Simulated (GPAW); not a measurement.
# The derivative discontinuity of the GLLB-SC potential in layered NiO₂

NiO₂ is the layered oxide that remains when all lithium is taken out of LiNiO₂. The energy needed to create a separated electron and hole in it is the fundamental gap, which a Kohn-Sham band structure does not give directly. Even with the exact potential, the Kohn-Sham gap lacks the amount by which the potential jumps when an electron is added. The GLLB-SC potential supplies a model of this jump. We estimate its size from the Kohn-Sham gap and a free-electron spread of the valence levels.

## From the response potential to the jump

GLLB writes the response part of the exchange potential as a sum over filled states,

$$v_{\rm resp}(\mathbf r)=\sum_i K\sqrt{\varepsilon_r-\varepsilon_i}\,\frac{|\psi_i(\mathbf r)|^2}{n(\mathbf r)},$$

with the reference level $\varepsilon_r$ at the valence top. The square root is a model, and $K$ is fixed by requiring the right answer for the uniform electron gas, $v_{\rm resp}=k_F/2\pi$ in atomic units. There the average of the root over the Fermi sphere is

$$\left\langle\sqrt{\varepsilon_F-\varepsilon}\right\rangle=\frac{3\pi k_F}{16\sqrt2},\qquad\text{so}\qquad K=\frac{8\sqrt2}{3\pi^2}.$$

An added electron moves $\varepsilon_r$ to the conduction bottom. For a filled level at depth $d_i$ below the valence top, the root changes from $\sqrt{d_i}$ to $\sqrt{E_g^{KS}+d_i}$. The expectation value of the jump in the lowest empty state $\psi_c$ is

$$\Delta_x=K\sum_i w_i\left[\sqrt{E_g^{KS}+d_i}-\sqrt{d_i}\right],\qquad w_i=\int|\psi_c|^2\,\frac{|\psi_i|^2}{n}\,d^3r .$$

Since the $|\psi_i|^2$ add up to $n$, the weights add up to one. The bracket is largest at $d=0$, which gives the bound $\Delta^{\max}=K\sqrt{E_g^{KS}}$.

Two approximations close the estimate. All outer valence states get equal weight, and their depths follow a free-electron band of width $W$, with density of levels $g(d)\propto\sqrt{W-d}$.

## Numbers for NiO₂

| quantity | symbol | value | unit | origin |
| --- | --- | --- | --- | --- |
| volume of the cell | $V$ | 47.5 | Å³ | from the cell |
| valence electrons in the cell: 1 Ni × 10 + 2 O × 6 | $N$ | 22 | – | counted from the periodic table |
| origin of the cell | $\text{cell}$ | relaxed in the database | – | structure |
| k-point mesh of the calculation | $\mathbf{k}$ | 8×8×8 | – | setting of the run |
| Kohn-Sham gap of the GLLB-SC potential on the mesh | $E_g^{KS}$ | 1.837 | eV | computed [1] |
| gap with LDA along the band path (indirect) | $E_g^0$ | 1.221 | eV | computed [2] |

[1] Computed: GPAW 26.7.0, DFT, GLLB-SC with its derivative discontinuity, plane waves, PAW.

[2] Computed: GPAW 26.7.0, DFT, LDA, plane waves, PAW.

Constants: $\hbar^2/2m_0$ = 3.81 eV Å²; $e^2/4\pi\varepsilon_0$ = 14.4 eV Å; $E_h$ = 27.211 eV.

The starting structures of one or more of these runs were taken from the Materials Project.

The valence-electron density is

$$n=\frac NV=\frac{22}{47.5\ \text{Å}^3}=0.4632\ \text{Å}^{-3}.$$

It sets the free-electron plasma energy, which is a scale for the density and does not enter $\Delta_x$. With $8\pi n=11.64\ \text{Å}^{-3}$,

$$\hbar\omega_p=\sqrt{8\pi n\,\frac{e^2}{4\pi\varepsilon_0}\,\frac{\hbar^2}{2m_0}}=\sqrt{11.64\times14.4\times3.81}\ \text{eV}=25.27\ \text{eV}.$$

For energies in eV, $K$ is multiplied by the root of the Hartree energy:

$$K=\frac{8\sqrt2}{3\pi^2}\sqrt{27.211\ \text{eV}}=1.993\ \text{eV}^{1/2}.$$

With $3\pi^2n=13.71\ \text{Å}^{-3}$, the band width is

$$W=\frac{\hbar^2}{2m_0}(3\pi^2n)^{2/3}=3.81\times13.71^{2/3}\ \text{eV}=21.8\ \text{eV}.$$

The bound follows as

$$\Delta^{\max}=1.993\times\sqrt{1.837}\ \text{eV}=2.70\ \text{eV}.$$

For the average, the band is cut into six slices of depth, from $aW$ to $bW$. Each holds a share $(1-a)^{3/2}-(1-b)^{3/2}$ of the states, and the bracket is taken at the middle of the slice. In the second slice the middle lies at $0.08\times21.8=1.74$ eV, the bracket is $\sqrt{1.837+1.74}-\sqrt{1.74}=0.572\ \text{eV}^{1/2}$, and the product with the share is $0.115\times0.572=0.0658\ \text{eV}^{1/2}$.

valence band cut into six slices of depth: share of the states, (1 − a)^{3/2} − (1 − b)^{3/2} for a slice from aW to bW, and the jump at its middle (from W and E_g):

| slice (a to b) | depth d (eV) | share | √(E_g + d) − √d | product |
| --- | --- | --- | --- | --- |
| 0 to 0.04 | 0.436 | 0.0594 | 0.847 | 0.0503 |
| 0.04 to 0.12 | 1.74 | 0.115 | 0.572 | 0.0658 |
| 0.12 to 0.25 | 4.03 | 0.176 | 0.415 | 0.0730 |
| 0.25 to 0.45 | 7.63 | 0.242 | 0.315 | 0.0760 |
| 0.45 to 0.7 | 12.5 | 0.244 | 0.251 | 0.0610 |
| 0.7 to 1 | 18.5 | 0.164 | 0.208 | 0.0342 |

The last column adds up to $0.360\ \text{eV}^{1/2}$. Hence

$$\Delta_x=1.993\times0.360\ \text{eV}=0.717\ \text{eV},$$

$$E_g^{QP}=E_g^{KS}+\Delta_x=1.837+0.717=2.554\ \text{eV},\qquad \frac{\Delta_x}{E_g^{KS}}=\frac{0.717}{1.837}=0.390.$$

The potential thus adds about 0.7 eV, or two fifths of its Kohn-Sham gap. The bracket is convex in $d$, so its value at the middle of a slice is slightly low; finer slices would raise $\Delta_x$ by roughly 0.01 eV.

| step | symbol | value | unit |
| --- | --- | --- | --- |
| valence-electron density | $n$ | 0.4632 | 1/Å³ |
| free-electron plasma energy | $\hbar\omega_p$ | 25.27 | eV |
| constant in eV^(1/2) | $K$ | 1.993 | eV^(1/2) |
| free-electron width of the valence band | $W$ | 21.8 | eV |
| bound | $\Delta^{\max}$ | 2.70 | eV |
| sum of the products | $\sum$ | 0.360 | eV^(1/2) |
| derivative discontinuity | $\Delta_x$ | 0.717 | eV |
| fundamental gap | $E_g^{QP}$ | 2.554 | eV |
| ratio to the Kohn-Sham gap | $\Delta_x/E_g^{KS}$ | 0.390 | – |

## Against the true orbitals

The reference is a GLLB-SC calculation that evaluates the same jump with the computed orbitals and levels. It tests the equal weights and the free-electron spread, not the GLLB model itself.

| quantity | estimate | reference | unit | estimate less reference |
| --- | --- | --- | --- | --- |
| discontinuity, against the program's value from the true orbitals | 0.717 | 0.692 (a) | eV | +0.025 (+3.6 %) |
| gap, against the program's sum | 2.554 | 2.529 (a) | eV | +0.025 (+1.0 %) |

(a) Full calculation, as in [1].

The estimate is 0.025 eV too high. The second line is no separate test, because both sums contain the same Kohn-Sham gap.

The agreement is closer than the approximations deserve, as the level depths show. In NiO₂ the 18 electrons of the mixed Ni 3d and O 2p bands, about 80 % of the total, lie within roughly 8 eV of the valence top. The free-electron band puts only about 60 % within 10 eV. Moving a fifth of the weight from the deep slices to the shallow ones would raise $\Delta_x$ by roughly 0.1 eV, so this error alone makes the estimate too low.

The weights must therefore err the other way. The true ones favour filled states that overlap the lowest empty state. That state is an antibonding mixture of Ni 3d and O 2p, and its bonding partners lie in the lower part of the valence bands, where the bracket is small. This is argued from the bonding. The full calculation also counts the inner 3p shell of nickel among its valence states; this shell shares the region of the 3d shell and so takes some weight at great depth.

The cell volume adds to the luck. Two close-packed oxide ions need only roughly 30 Å³, so much of the cell is open space between the layers. For deep levels the bracket goes as $E_g^{KS}/(2\sqrt d)$, which alone would make $\Delta_x$ vary as $W^{-1/2}$, that is, as $V^{1/3}$; the shallow levels weaken this trend. A compact cell would lower the estimate by roughly a tenth at the same gap.

## Using the number

The sum $E_g^{QP}$ is the quantity to set beside photoemission and inverse photoemission, or to use when placing the band edges of the oxide against those of a neighbouring material. Such work can bear an error of 0.2 to 0.3 eV. The estimate reproduces the jump of the model well within that, whereas leaving the jump out would not be tolerable.

The input gap matters too. Rewriting the bracket gives

$$\frac{\Delta_x}{E_g^{KS}}=K\left\langle\frac{1}{\sqrt{E_g^{KS}+d}+\sqrt d}\right\rangle,$$

which falls only slowly as the gap grows. An error of 0.1 eV in the Kohn-Sham gap therefore becomes about 0.14 eV in the sum. The LDA gap, 0.616 eV below the GLLB-SC one, should not be put in its place.

For a measured gap, the doubt of the model itself, likely a few tenths of an eV for a transition-metal oxide, outweighs the 0.025 eV found above. Only exchange contributes to the jump here, and a correlation part would be expected to reduce it. The relaxed cell also holds the layers farther apart than they are in the real oxide. Spin-orbit coupling and zero-point motion are absent. An optical onset needs further care: excitons lower it below the fundamental gap, and the LDA bands show an indirect gap, at which direct absorption is weak.

Measured cost of this study's runs, whether or not they are used above (GPAW, NiO2, 3 atoms, cutoff 600 eV), all on 4 MPI ranks of Arm Neoverse V2, shared host:

| run | level | k-mesh | bands | screening cutoff | frequencies | wall time |
| --- | --- | --- | --- | --- | --- | --- |
| SCF | LDA | 10×10×10 | – | – | – | 83 s |
| bands | LDA | – | – | – | – | 32 s |
| states at fixed density | LDA | 4×4×4 | 169 | – | – | 38 s |
| G0W0 | LDA | 4×4×4 | 26 | 39 eV | plasmon pole | 48 s |
| G0W0 | LDA | 4×4×4 | 74 | 78 eV | plasmon pole | 2.7 min |
| SCF | GLLB-SC | 8×8×8 | – | – | – | 71 s |
| G0W0 | LDA | 4×4×4 | – | 130 eV | plasmon pole | 9.3 min |
| G0W0 | LDA | 4×4×4 | 74 | 78 eV | full frequency | 2.9 min |
| states at fixed density | LDA | 6×6×6 | 36 | – | – | 51 s |
| G0W0 | LDA | 6×6×6 | 26 | 39 eV | plasmon pole | 5.4 min |

Each time is that of one step. Some steps read the files of earlier runs, which need not all be listed here.
